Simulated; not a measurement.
# Si (Fd-3m): Fe_i (tetrahedral), q = 0

How does the lattice of Si (Fd-3m) respond to Fe_i (tetrahedral) at charge 0, and which states lie at the filling edge? The model is a cell of 64 host atoms with 1 Fe put in.

Program: an electronic-structure code. Level of theory: plane-wave PAW DFT, r2SCAN+U (5 eV); relaxation and single points of a defect supercell. Results are calculated unless marked as measured.

## 1. The starting structure

The cell holds 65 atoms: 64 Si and 1 Fe. Cell: a = 10.888 Å, b = 10.888 Å, c = 10.888 Å, α = 90.0°, β = 90.0°, γ = 90.0°. It derives from Si (space group Fd-3m). Nearest the centre at fractional (0.500, 0.500, 0.750): Fe65 at 0.00 Å, Si31 at 2.36 Å, Si46 at 2.36 Å, Si61 at 2.36 Å, Si16 at 2.36 Å, Si49 at 2.72 Å, Si27 at 2.72 Å, Si42 at 2.72 Å.

Screening for the image-charge correction: ε∞ = 13.32, ε0 = 13.32, computed on the host (DFPT, PBEsol, on the r2SCAN cell), and a cell off the functional's own equilibrium shifts the ionic part.

The cell's shortest repeat is 10.9 Å.

The total moment is held at 2 μB.

## 2. Relaxation, r2SCAN+U (5 eV)

Each atom starts 0.05 Å or so off its site in a random direction: a symmetric start keeps its symmetry, and would miss off-centre moves and Jahn–Teller distortions. Forces are taken at the zone centre alone. The moment is locked at 2 μB to get this spin state; other moments, where tried, are runs of their own.

Input file q0_M2.relax_smeared/input.yaml:

```yaml
crystal:
  lattice:
    - [10.88849286, 0.0, 0.0]
    - [0.0, 10.88849286, 0.0]
    - [0.0, 0.0, 10.88849286]
  atoms:
    - { symbol: Si, position: [0.0, 0.0, 0.0] }
    - { symbol: Si, position: [0.0, 0.25, 0.25] }
    - { symbol: Si, position: [0.25, 0.0, 0.25] }
    - { symbol: Si, position: [0.25, 0.25, 0.0] }
    - { symbol: Si, position: [0.125, 0.125, 0.125] }
    - { symbol: Si, position: [0.125, 0.375, 0.375] }
    - { symbol: Si, position: [0.375, 0.125, 0.375] }
    - { symbol: Si, position: [0.375, 0.375, 0.125] }
    - { symbol: Si, position: [0.0, 0.0, 0.5] }
    - { symbol: Si, position: [0.0, 0.25, 0.75] }
    - { symbol: Si, position: [0.25, 0.0, 0.75] }
    - { symbol: Si, position: [0.25, 0.25, 0.5] }
    - { symbol: Si, position: [0.125, 0.125, 0.625] }
    - { symbol: Si, position: [0.125, 0.375, 0.875] }
    - { symbol: Si, position: [0.375, 0.125, 0.875] }
    - { symbol: Si, position: [0.375, 0.375, 0.625] }
    - { symbol: Si, position: [0.0, 0.5, 0.0] }
    - { symbol: Si, position: [0.0, 0.75, 0.25] }
    - { symbol: Si, position: [0.25, 0.5, 0.25] }
    - { symbol: Si, position: [0.25, 0.75, 0.0] }
    - { symbol: Si, position: [0.125, 0.625, 0.125] }
    - { symbol: Si, position: [0.125, 0.875, 0.375] }
    - { symbol: Si, position: [0.375, 0.625, 0.375] }
    - { symbol: Si, position: [0.375, 0.875, 0.125] }
    - { symbol: Si, position: [0.0, 0.5, 0.5] }
    - { symbol: Si, position: [0.0, 0.75, 0.75] }
    - { symbol: Si, position: [0.25, 0.5, 0.75] }
    - { symbol: Si, position: [0.25, 0.75, 0.5] }
    - { symbol: Si, position: [0.125, 0.625, 0.625] }
    - { symbol: Si, position: [0.125, 0.875, 0.875] }
    - { symbol: Si, position: [0.375, 0.625, 0.875] }
    - { symbol: Si, position: [0.375, 0.875, 0.625] }
    - { symbol: Si, position: [0.5, 0.0, 0.0] }
    - { symbol: Si, position: [0.5, 0.25, 0.25] }
    - { symbol: Si, position: [0.75, 0.0, 0.25] }
    - { symbol: Si, position: [0.75, 0.25, 0.0] }
    - { symbol: Si, position: [0.625, 0.125, 0.125] }
    - { symbol: Si, position: [0.625, 0.375, 0.375] }
    - { symbol: Si, position: [0.875, 0.125, 0.375] }
    - { symbol: Si, position: [0.875, 0.375, 0.125] }
    - { symbol: Si, position: [0.5, 0.0, 0.5] }
    - { symbol: Si, position: [0.5, 0.25, 0.75] }
    - { symbol: Si, position: [0.75, 0.0, 0.75] }
    - { symbol: Si, position: [0.75, 0.25, 0.5] }
    - { symbol: Si, position: [0.625, 0.125, 0.625] }
    - { symbol: Si, position: [0.625, 0.375, 0.875] }
    - { symbol: Si, position: [0.875, 0.125, 0.875] }
    - { symbol: Si, position: [0.875, 0.375, 0.625] }
    - { symbol: Si, position: [0.5, 0.5, 0.0] }
    - { symbol: Si, position: [0.5, 0.75, 0.25] }
    - { symbol: Si, position: [0.75, 0.5, 0.25] }
    - { symbol: Si, position: [0.75, 0.75, 0.0] }
    - { symbol: Si, position: [0.625, 0.625, 0.125] }
    - { symbol: Si, position: [0.625, 0.875, 0.375] }
    - { symbol: Si, position: [0.875, 0.625, 0.375] }
    - { symbol: Si, position: [0.875, 0.875, 0.125] }
    - { symbol: Si, position: [0.5, 0.5, 0.5] }
    - { symbol: Si, position: [0.5, 0.75, 0.75] }
    - { symbol: Si, position: [0.75, 0.5, 0.75] }
    - { symbol: Si, position: [0.75, 0.75, 0.5] }
    - { symbol: Si, position: [0.625, 0.625, 0.625] }
    - { symbol: Si, position: [0.625, 0.875, 0.875] }
    - { symbol: Si, position: [0.875, 0.625, 0.875] }
    - { symbol: Si, position: [0.875, 0.875, 0.625] }
    - { symbol: Fe, position: [0.5, 0.5, 0.750332], spin: 2.0 }
  host:
    repeats: [2, 2, 2]
    atoms:
      - { symbol: Si, position: [0.0, 0.0, 0.0] }
      - { symbol: Si, position: [0.0, 0.5, 0.5] }
      # ... 6 more atoms of the perfect host
basis:
  ecutwfc: 500
  xc_grid: 2
hamiltonian:
  xc: r2scan
  hubbard: { sites: [{ species: Fe, l: d, u_eff: 5.0 }] }
kpoints:
  mp_grid: { grid: [1, 1, 1] }
magnetization:
  spin_polarized: true
  initial_magnetization: 2
  spin_locking: { lock_magnetization: hard }
scf:
  occupations: { method: fermi_dirac, width: 0.01 }
  max_iter: 60
output:
  forces: true
  charged_corrections:
    epsilon: 13.32
    static_epsilon: 13.32
    defect_position: [0.5, 0.5, 0.750332]
relax:
  f_tol: 0.01
  max_steps: 80
  random_displacement: { amplitude: 0.05, seed: 8619 }
checkpoint:
  write: "../q0_M2.relax_smeared.run"
  compress: false
  write_wavefunctions: true
  write_every: 100000
```

Started as:

```bash
> dft run input.yaml --threads 4 --pin off --max-ram 8478MiB --backend cpu --events-out ev --progress --plain --runs-dir out
```

Numbers of over 12 decimals in the logs are rounded to 6 here.

The log of the run:

```text
[... repeated set-up lines and file paths are left out, and long positions are rounded to six places ...]
Warning: This run holds its total moment fixed (magnetization.spin_locking.lock_magnetization: hard) and mixes its density by anderson or broyden (scf.mixing.algorithm, typed or taken by auto). [...]
Si: projections on atomic orbitals take those of the free atom [Ne] 3s2 3p2, of charge +0.00 (hamiltonian.pseudopotentials.projection_atoms); the dataset's partial waves leave at most 6.1e-8 of an orbital's norm unspanned inside its sphere
Fe: projections on atomic orbitals take those of the free atom [Ne] 3s2 3p6 3d6 4s2, of charge +0.00 (hamiltonian.pseudopotentials.projection_atoms); the dataset's partial waves leave at most 1.1e-6 of an orbital's norm unspanned inside its sphere
Engine: dft, aarch64-unknown-linux-gnu
Pseudopotentials: kind: paw
Pseudopotential: Si, paw, valence charge 4, recommended cutoff 500 eV (meta_gga), Si.paw
Pseudopotential: Fe, paw, valence charge 16, recommended cutoff 500 eV (meta_gga), Fe.paw
Functional definition: r2SCAN
  parameter k0 = 0.174
  parameter k1 = 0.065
  parameter a1 = 4.9479
  exchange = r2scan_x(k0 = k0, k1 = k1, a1 = a1)
  correlation = r2scan_c
Crystal: 65 atoms, lattice volume = 1290.932 Å³
Basis set: ecut = 500 eV, 32795 PW (Γ), exchange–correlation on 160×160×160 points (8 copies of the dense FFT grid, shifted against one another)
Bands: 202, of which v1, the nominal top of the filled ones, is band 136 counted from 1 (135 counted from 0)
Symmetry: 1 space group operations
k-points: 1
Non-local potential: Si, projectors of the file, l = 0: 2, l = 1: 2, l = 2: 2
Non-local potential: Fe, projectors of the file, l = 0: 3, l = 1: 2, l = 2: 3, l = 3: 1
PAW form: soft (Blöchl's): semilocal exchange-correlation on the pseudo side does not see the compensation charge
PAW frozen core: Si, regenerated for the run's functional (the file was generated under x = pbe(κ = 0.804, μ = 0.219515), c = pbe(β = 0.066725))
PAW frozen core: Fe, regenerated for the run's functional (the file was generated under x = pbe(κ = 0.804, μ = 0.219515), c = pbe(β = 0.066725))
PAW one-centre angular grid: Si, 302 points (default); XC on 160 Gauss nodes
PAW one-centre angular grid: Fe, 590 points (default); XC on 160 Gauss nodes
Initial density: superposition of atomic densities (chi_scale 0.1, normalization cell)
Starting moments: Σ|m| = 2 μB on 1 of 65 sites
Initial wavefunctions: pseudopotential atomic-orbital guess
Functional: x = r2scan, c = r2scan; τ floored in thin density (d = 2e-4 eV/Å³)
SCF iter   1: F=—  HF=-45373.916429 eV  |F-HF|=—  |Δ(HF+E_count)|=         —  Δρ=4.26e-2 (↑2.83e-2 ↓4.26e-2)  dr2=8.36e1  dr2_τ=3.04e-1  dr2_m=1.29e0  M=2.000 μB ∫|m|=2.548 μB  β_m=1.00  ethr=3.10e-3  ⟨swp⟩=6.0  Hψ=1831  notcnv=0  defer=46
preconditioner: auto → Resta (q_TF=auto, 2.105 Å⁻¹)  ε∞=4.9  [insulator: Δε(μ)=0.039 eV  Ē_g=8.460 eV  σ=0.010 eV  W_gap=0.75  n_scr=202 (ndim 8)  ℏωp=16.8 eV  f_vac=0.000  D(μ)=22.10/eV (n_scr^D=122)  ε∞_Penn≈4.9]
spin=Collinear: Resta preconditioning applied to the charge; magnetization (m = ρ↑ − ρ↓) channel mixes plain (no charge-response kernel on spin).
SCF iter   2: F=—  HF=-45381.312621 eV  |F-HF|=—  |Δ(HF+E_count)|=    7.40e0  Δρ=6.06e-2 (↑5.90e-2 ↓6.06e-2)  dr2=2.54e2  dr2_τ=7.27e-1  dr2_m=9.64e-2  M=2.000 μB ∫|m|=2.833 μB  β_m=1.00  ethr=3.10e-3  ⟨swp⟩=3.5  Hψ=777  notcnv=0  defer=116  κ⁻¹=1.0e0(r=1)
SCF iter   3: F=—  HF=-45371.729468 eV  |F-HF|=—  |Δ(HF+E_count)|=    9.58e0  Δρ=2.30e-2 (↑2.30e-2 ↓2.01e-2)  dr2=1.56e1  dr2_τ=3.70e-2  dr2_m=2.03e0  M=2.000 μB ∫|m|=3.236 μB  β_m=1.00  ethr=3.10e-3  ⟨swp⟩=3.5  Hψ=771  notcnv=0  defer=111  κ⁻¹=5.6e-3(r=2)
SCF iter   4: F=—  HF=-45372.935258 eV  |F-HF|=—  |Δ(HF+E_count)|=    1.21e0  Δρ=1.40e-2 (↑1.40e-2 ↓1.34e-2)  dr2=9.19e0  dr2_τ=1.16e-2  dr2_m=1.30e-1  M=2.000 μB ∫|m|=3.472 μB  β_m=1.00  ethr=3.10e-3  ⟨swp⟩=2.0  Hψ=748  notcnv=0  defer=111  κ⁻¹=1.6e-3(r=3)
SCF iter   5: F=—  HF=-45373.315157 eV  |F-HF|=—  |Δ(HF+E_count)|=   3.80e-1  Δρ=1.35e-2 (↑7.08e-3 ↓1.35e-2)  dr2=1.07e0  dr2_τ=3.30e-2  dr2_m=1.14e0  M=2.000 μB ∫|m|=3.782 μB  β_m=1.00  ethr=3.10e-3  ⟨swp⟩=3.0  Hψ=817  notcnv=0  defer=111  κ⁻¹=1.9e-4(r=4)
SCF iter   6: F=—  HF=-45374.543002 eV  |F-HF|=—  |Δ(HF+E_count)|=    1.23e0  Δρ=1.92e-3 (↑1.92e-3 ↓1.47e-3)  dr2=9.37e-2  dr2_τ=1.02e-3  dr2_m=1.57e-2  M=2.000 μB ∫|m|=3.535 μB  β_m=1.00  ethr=3.92e-4  ⟨swp⟩=3.0  Hψ=671  notcnv=0  defer=117  κ⁻¹=4.0e-5(r=5)
SCF iter   7: F=—  HF=-45374.570974 eV  |F-HF|=—  |Δ(HF+E_count)|=   2.80e-2  Δρ=1.89e-3 (↑1.50e-3 ↓1.89e-3)  dr2=4.24e-2  dr2_τ=5.73e-4  dr2_m=2.51e-2  M=2.000 μB ∫|m|=3.475 μB  β_m=1.00  ethr=3.44e-5  ⟨swp⟩=2.5  Hψ=580  notcnv=0  defer=117  κ⁻¹=1.0e-5(r=6)
SCF iter   8: F=—  HF=-45374.604438 eV  |F-HF|=—  |Δ(HF+E_count)|=   3.35e-2  Δρ=4.15e-4 (↑4.15e-4 ↓4.13e-4)  dr2=8.03e-3  dr2_τ=5.89e-5  dr2_m=1.51e-4  M=2.000 μB ∫|m|=3.448 μB  β_m=1.00  ethr=1.56e-5  ⟨swp⟩=3.5  Hψ=590  notcnv=0  defer=117  κ⁻¹=1.5e-6(r=7)
Mixer restart at iter 8: flushing history
SCF iter   9: F=—  HF=-45372.890407 eV  |F-HF|=—  |Δ(HF+E_count)|=         —  Δρ=4.88e-3 (↑2.61e-3 ↓4.88e-3)  dr2=1.48e-1  dr2_τ=3.08e-3  dr2_m=1.61e-1  M=2.000 μB ∫|m|=3.975 μB  β_m=1.00  ethr=2.95e-6  ⟨swp⟩=4.5  Hψ=873  notcnv=0  defer=117
Mixer restart at iter 9: flushing history
SCF iter  10: F=—  HF=-45374.638230 eV  |F-HF|=—  |Δ(HF+E_count)|=    1.75e0  Δρ=5.87e-3 (↑2.10e-3 ↓5.87e-3)  dr2=1.00e0  dr2_τ=4.30e-3  dr2_m=4.83e-2  M=2.000 μB ∫|m|=3.668 μB  β_m=1.00  ethr=1.84e-5  ⟨swp⟩=3.5  Hψ=943  notcnv=0  defer=117
SCF iter  11: F=—  HF=-45374.599145 eV  |F-HF|=—  |Δ(HF+E_count)|=   3.91e-2  Δρ=3.97e-3 (↑1.39e-3 ↓3.97e-3)  dr2=3.72e-1  dr2_τ=1.24e-3  dr2_m=2.41e-2  M=2.000 μB ∫|m|=3.989 μB  β_m=1.00  ethr=1.84e-5  ⟨swp⟩=4.5  Hψ=816  notcnv=0  defer=117  κ⁻¹=1.0e0(r=1)
SCF iter  12: F=—  HF=-45374.582750 eV  |F-HF|=—  |Δ(HF+E_count)|=   1.64e-2  Δρ=9.69e-4 (↑2.50e-4 ↓9.69e-4)  dr2=3.10e-2  dr2_τ=8.57e-5  dr2_m=1.85e-3  M=2.000 μB ∫|m|=3.825 μB  β_m=1.00  ethr=1.84e-5  ⟨swp⟩=3.0  Hψ=670  notcnv=0  defer=117  κ⁻¹=1.6e-3(r=2)
SCF iter  13: F=—  HF=-45374.597220 eV  |F-HF|=—  |Δ(HF+E_count)|=   1.45e-2  Δρ=6.22e-4 (↑2.39e-4 ↓6.22e-4)  dr2=4.71e-3  dr2_τ=2.80e-5  dr2_m=1.71e-3  M=2.000 μB ∫|m|=3.777 μB  β_m=1.00  ethr=1.14e-5  ⟨swp⟩=3.0  Hψ=672  notcnv=0  defer=117  κ⁻¹=7.6e-5(r=3)
SCF iter  14: F=—  HF=-45374.603425 eV  |F-HF|=—  |Δ(HF+E_count)|=   6.21e-3  Δρ=5.24e-4 (↑1.72e-4 ↓5.24e-4)  dr2=9.03e-3  dr2_τ=2.92e-5  dr2_m=3.78e-4  M=2.000 μB ∫|m|=3.671 μB  β_m=1.00  ethr=1.73e-6  ⟨swp⟩=2.5  Hψ=587  notcnv=0  defer=117  κ⁻¹=4.7e-5(r=4)
[...]
SCF iter   3: F=—  HF=-45375.746945 eV  |F-HF|=—  |Δ(HF+E_count)|=   2.30e-5  Δρ=5.64e-5 (↑5.61e-5 ↓5.64e-5)  dr2=1.08e-4  dr2_τ=2.26e-7  dr2_m=2.65e-7  M=2.000 μB ∫|m|=3.534 μB  β_m=1.00  ethr=9.17e-8  ⟨swp⟩=1.5  Hψ=323  notcnv=0  defer=117  κ⁻¹=1.6e-1(r=2)
SCF iter   4: F=—  HF=-45375.746966 eV  |F-HF|=—  |Δ(HF+E_count)|=   2.16e-5  Δρ=2.51e-5 (↑1.62e-5 ↓2.51e-5)  dr2=2.04e-5  dr2_τ=3.80e-8  dr2_m=5.10e-7  M=2.000 μB ∫|m|=3.535 μB  β_m=1.00  ethr=3.98e-8  ⟨swp⟩=2.0  Hψ=495  notcnv=0  defer=117  κ⁻¹=9.5e-2(r=3)
SCF iter   5: F=—  HF=-45375.746969 eV  |F-HF|=—  |Δ(HF+E_count)|=   2.32e-6  Δρ=8.75e-6 (↑6.92e-6 ↓8.75e-6)  dr2=2.51e-6  dr2_τ=9.67e-9  dr2_m=3.52e-8  M=2.000 μB ∫|m|=3.534 μB  β_m=1.00  ethr=7.50e-9  ⟨swp⟩=2.5  Hψ=557  notcnv=0  defer=117  κ⁻¹=2.3e-3(r=4)
SCF iter   6: F=—  HF=-45375.746971 eV  |F-HF|=—  |Δ(HF+E_count)|=   2.81e-6  Δρ=5.74e-6 (↑3.93e-6 ↓5.74e-6)  dr2=4.68e-7  dr2_τ=3.56e-9  dr2_m=3.04e-8  M=2.000 μB ∫|m|=3.534 μB  β_m=1.00  ethr=9.22e-10  ⟨swp⟩=2.5  Hψ=597  notcnv=0  defer=117  κ⁻¹=6.9e-4(r=5)
SCF iter   7: F=—  HF=-45375.746974 eV  |F-HF|=—  |Δ(HF+E_count)|=   2.25e-6  Δρ=4.91e-6 (↑2.66e-6 ↓4.91e-6)  dr2=2.44e-7  dr2_τ=1.77e-9  dr2_m=1.96e-8  M=2.000 μB ∫|m|=3.533 μB  β_m=1.00  ethr=1.72e-10  ⟨swp⟩=3.0  Hψ=648  notcnv=0  defer=117  κ⁻¹=6.5e-5(r=6)
SCF iter   8: F=—  HF=-45375.746977 eV  |F-HF|=—  |Δ(HF+E_count)|=   3.65e-6  Δρ=3.67e-6 (↑2.21e-6 ↓3.67e-6)  dr2=1.19e-7  dr2_τ=1.18e-9  dr2_m=8.73e-9  M=2.000 μB ∫|m|=3.533 μB  β_m=1.00  ethr=8.97e-11  ⟨swp⟩=4.0  Hψ=769  notcnv=0  defer=117  κ⁻¹=2.0e-5(r=7)
SCF iter   9: F=—  HF=-45375.746980 eV  |F-HF|=—  |Δ(HF+E_count)|=   2.92e-6  Δρ=2.90e-6 (↑1.81e-6 ↓2.90e-6)  dr2=1.11e-7  dr2_τ=8.63e-10  dr2_m=4.92e-9  M=2.000 μB ∫|m|=3.533 μB  β_m=1.00  ethr=3.68e-11  ⟨swp⟩=5.5  Hψ=1355  notcnv=0  κ⁻¹=1.3e-5(r=8)
SCF iter  10: F=-45375.746983 eV  HF=-45375.746983 eV  |F-HF|=1.08e-7  |Δ(HF+E_count)|=   2.64e-6  Δρ=1.52e-6 (↑1.16e-6 ↓1.52e-6)  dr2=5.15e-8  dr2_τ=2.19e-10  dr2_m=3.32e-9  M=2.000 μB ∫|m|=3.533 μB  ethr=3.68e-11  ⟨swp⟩=3.0  Hψ=1555  notcnv=0
SCF 4 converged in 10 iterations: F = -45375.746983 eV  dr2 = 5.15e-8
relax step   4: F+E_penalty+E_count = -45375.74698306 eV  Δ(F+E_penalty+E_count) = -5.277e-4 eV  max|allowed force component| = 5.067e-3 eV/Å  Δτ_max = 0.0037 Å  (10 SCF iters, accepted)
NSCF: frozen V_eff on 1 k-points
the band table was solved once a step of the walk had ended and its energy, with any forces and stress, was formed, with the checks that follow a solve (1868 applications of the Hamiltonian). They found nothing against the state; [...]
iter 1 solved again at ethr=1.89e-11 eV; its pass at ethr=3.10e-3 eV (dr2=5.14e-8 eV) is discarded
SCF iter   1: F=—  HF=-45375.746983 eV  |F-HF|=—  |Δ(HF+E_count)|=         —  Δρ=1.52e-6 (↑1.16e-6 ↓1.52e-6)  dr2=5.15e-8  dr2_τ=2.19e-10  dr2_m=3.32e-9  M=2.000 μB ∫|m|=3.533 μB  β_m=1.00  ethr=1.89e-11  ⟨swp⟩=1.0  Hψ=1126  notcnv=0
SCF iter   2: F=-45375.746983 eV  HF=-45375.746983 eV  |F-HF|=8.96e-8  |Δ(HF+E_count)|=   6.61e-8  Δρ=1.27e-6 (↑9.30e-7 ↓1.27e-6)  dr2=3.22e-8  dr2_τ=1.39e-10  dr2_m=1.32e-9  M=2.000 μB ∫|m|=3.533 μB  ethr=1.89e-11  ⟨swp⟩=3.5  Hψ=1042  notcnv=0
SCF 5 converged in 2 iterations: F = -45375.746983 eV  dr2 = 3.22e-8
NSCF: frozen V_eff on 1 k-points
the band table was solved once a step of the walk had ended and its energy, with any forces and stress, was formed, with the checks that follow a solve (1156 applications of the Hamiltonian). They found nothing against the state; [...]
SCF converged after 2 iterations
Stability not checked: this state was not tested for a lower state beside it, because the mixer in use, unlike msr1, does not test its closes by its own steps (another_mixer; see scf.mixing.algorithm and scf.lower_state_search)
Magnetization: 2.0000 μB (137.0000 up, 135.0000 down)
Absolute magnetization: 3.5382 μB (∫|ρ↑−ρ↓|, with the PAW one-centre terms)
Spin contamination: 0.2994 ħ² per cell (⟨S²⟩ above its minimum at these occupations)
Per-site moments (μB) at R_I (Å): [(0.000835091, 0.972457), (0.000834118, 0.972457), (0.000834889, 0.972473), [... 62 left out ...]
Free energy (F): -45375.746983 eV
Harris-Foulkes:  -45375.746983 eV  (|F-HF|=8.96e-8)
Internal energy: -45375.746983 eV  (E = F + TS)
E sigma→0 (E₀):  -45375.746983 eV
Fermi energy:    6.693502 (↑ 6.649922, ↓ 6.727908) eV
--- Per-component energies (eV) ---
  E_band       = -157.876561
  E_kinetic    = 2966.374173
  E_local      = -6728.779824  (includes V_loc(G=0)·N_el)
  E_nonlocal   = 1828.256649
  E_hartree    = 2752.118392
  E_xc         = -3412.841004
  E_vxc        = -3356.382351  (∫ρ·V_xc dr)
  E_hubbard    = 2.369399  (on-site DFT+U / exact-exchange correction)
  E_vhub       = -12.957358  (the Hubbard potential's part of the band-sum identity)
  E_paw        = -34637.514324  (= ΣΔE_a)
  E_vpaw       = -495.272524  (= ΣTr[D̂ρ^β])
  E_aug_tail   = 0.000518  (compensation charges beyond the density's cutoff)
  E_vtau       = 136.647369  (kinetic-family band-sum trace: ∫τ·v_τ [+ j·A + Jᵃ·Aᵃ] dr)
  E_ewald      = -8140.549775
  E_core_change = -5.181186  (= ΣΔE_core)
  E_smearing   = -0.000000  (= −TS)
  E_closure    = -0.000000  (closes the sum)
  Σ components = -45375.746983   (vs F -45375.746983, Δ=0.00e0)
--- Forces (eV/Å), atoms counted from 1 ---
  atom   1  Si     0.00051967     0.00005893    -0.00155431
  atom   2  Si    -0.00024446     0.00070149     0.00071700
  [... 13 atoms left out ...]
  atom  16  Si    -0.00309920    -0.00350513    -0.00499903
  [... 10 atoms left out ...]
  atom  27  Si     0.00174459     0.00005269     0.00060637
  [... 3 atoms left out ...]
  atom  31  Si    -0.00413418     0.00276177     0.00204405
  [... 10 atoms left out ...]
  atom  42  Si     0.00095304     0.00308414     0.00210147
  [... 3 atoms left out ...]
  atom  46  Si     0.00265097    -0.00319244     0.00291174
  [... 2 atoms left out ...]
  atom  49  Si     0.00098564    -0.00165009    -0.00319643
  [... 8 atoms left out ...]
  atom  58  Si     0.00084427    -0.00173379     0.00007959
  atom  59  Si    -0.00305759    -0.00038277     0.00162695
  [... 1 atom left out ...]
  atom  61  Si     0.00425850     0.00429006    -0.00301295
  [... 3 atoms left out ...]
  atom  65  Fe    -0.00144132     0.00104000    -0.00140087
  max |Σ_I F_I| component: 6.23e-3 eV/Å
--- Band table (eV) ---
  k-point 0 ↑: bands = ["-83.9781", "-48.7872", "-48.7868", "-48.7863", [... 194 left out ...] "11.3892", "11.3894", "11.3895", "11.3903"]
  k-point 0 ↓: bands = ["-80.3806", "-45.2791", "-45.2785", "-45.2783", [... 194 left out ...] "11.3786", "11.3787", "11.3788", "11.3986"]
Occupation matrices written to <dir>
--- The result so far, ahead of a search for a lower minimum behind the relaxation; the run's own can be another ---
--- Relaxed structure (4 steps of the walk, 4 accepted, 0 SCFs on fresh bases) ---
  F+E_penalty+E_count = -45375.74698306 eV   max|allowed force component| = 5.067e-3 eV/Å
  atoms:
    - { symbol: Si, position: [6.798010450281807e-5, 0.000336, 0.000311] }
    - { symbol: Si, position: [7.744957037650493e-5, 0.250303, 0.250243] }
    [... 13 atoms left out ...]
    - { symbol: Si, position: [0.372950, 0.373215, 0.623157] }
    [... 10 atoms left out ...]
    - { symbol: Si, position: [0.247814, 0.500350, 0.750262] }
    [... 3 atoms left out ...]
    - { symbol: Si, position: [0.372971, 0.627462, 0.877393] }
    [... 10 atoms left out ...]
    - { symbol: Si, position: [0.500077, 0.248042, 0.750229] }
    [... 3 atoms left out ...]
    - { symbol: Si, position: [0.627209, 0.373208, 0.877365] }
    [... 2 atoms left out ...]
    - { symbol: Si, position: [0.500079, 0.500346, 0.002539] }
    [... 8 atoms left out ...]
    - { symbol: Si, position: [0.500068, 0.752595, 0.750246] }
    - { symbol: Si, position: [0.752362, 0.500330, 0.750220] }
    [... 1 atom left out ...]
    - { symbol: Si, position: [0.627180, 0.627435, 0.623118] }
    [... 3 atoms left out ...]
    - { symbol: Fe, position: [0.500109, 0.500301, 0.750300] }
    [... 65 atoms left out ...]
```

Wall time 4.8 min (4 threads of Arm Neoverse V2, shared host); peak memory 2.7 GiB.

The steps of the relaxation:

| step | energy less that of the first step (eV) | largest force component (eV/Å) |
| --- | --- | --- |
| 1 | 0.0000 | 1.3480 |
| 2 | -1.0537 | 0.3519 |
| 3 | -1.1336 | 0.0262 |
| 4 | -1.1342 | 0.0051 |

The atoms that moved most (Å, from the sites as typed, ahead of the random displacement, the mean shift of all atoms taken out):

| atom | dx | dy | dz | length |
| --- | --- | --- | --- | --- |
| Si31 | -0.023 | 0.023 | 0.023 | 0.040 |
| Si46 | 0.023 | -0.023 | 0.023 | 0.040 |
| Si16 | -0.023 | -0.023 | -0.023 | 0.040 |
| Si61 | 0.023 | 0.023 | -0.023 | 0.040 |
| Si49 | 0.000 | 0.000 | 0.025 | 0.025 |
| Si42 | 0.000 | -0.025 | 0.000 | 0.025 |
| Si59 | 0.025 | 0.000 | 0.000 | 0.025 |
| Si57 | 0.000 | 0.000 | -0.025 | 0.025 |

The largest force component ends at 0.0051 eV/Å, within the tolerance of 0.01 eV/Å. The energy fell by 1.13 eV, counted from the randomly displaced start.

Neighbours of Fe65 at the end:

```csv
atom,distance (Å)
Si46,2.397
Si61,2.398
Si16,2.398
Si31,2.398
Si49,2.747
Si59,2.747
Si42,2.747
Si58,2.747
Si27,2.747
Si57,2.747
```

(Part 1 of 2 ends here.)

[Logs are printed without paths, hosts, clocks, repeated set-up lines and the standing remarks that a program may print on its own settings, such as how far it seeks lower states.]

[Hosts, paths, dates, database ids (printed as entryN), source tags and the programs' standing remarks are cut or masked in the printed files.]

[A defect's name tells the site on which it was built; relaxed atoms can leave that site.]

[For some hosts the program warned that the k-mesh of the response run may be too coarse for force constants and the static dielectric constant; such warnings are not shown here.]
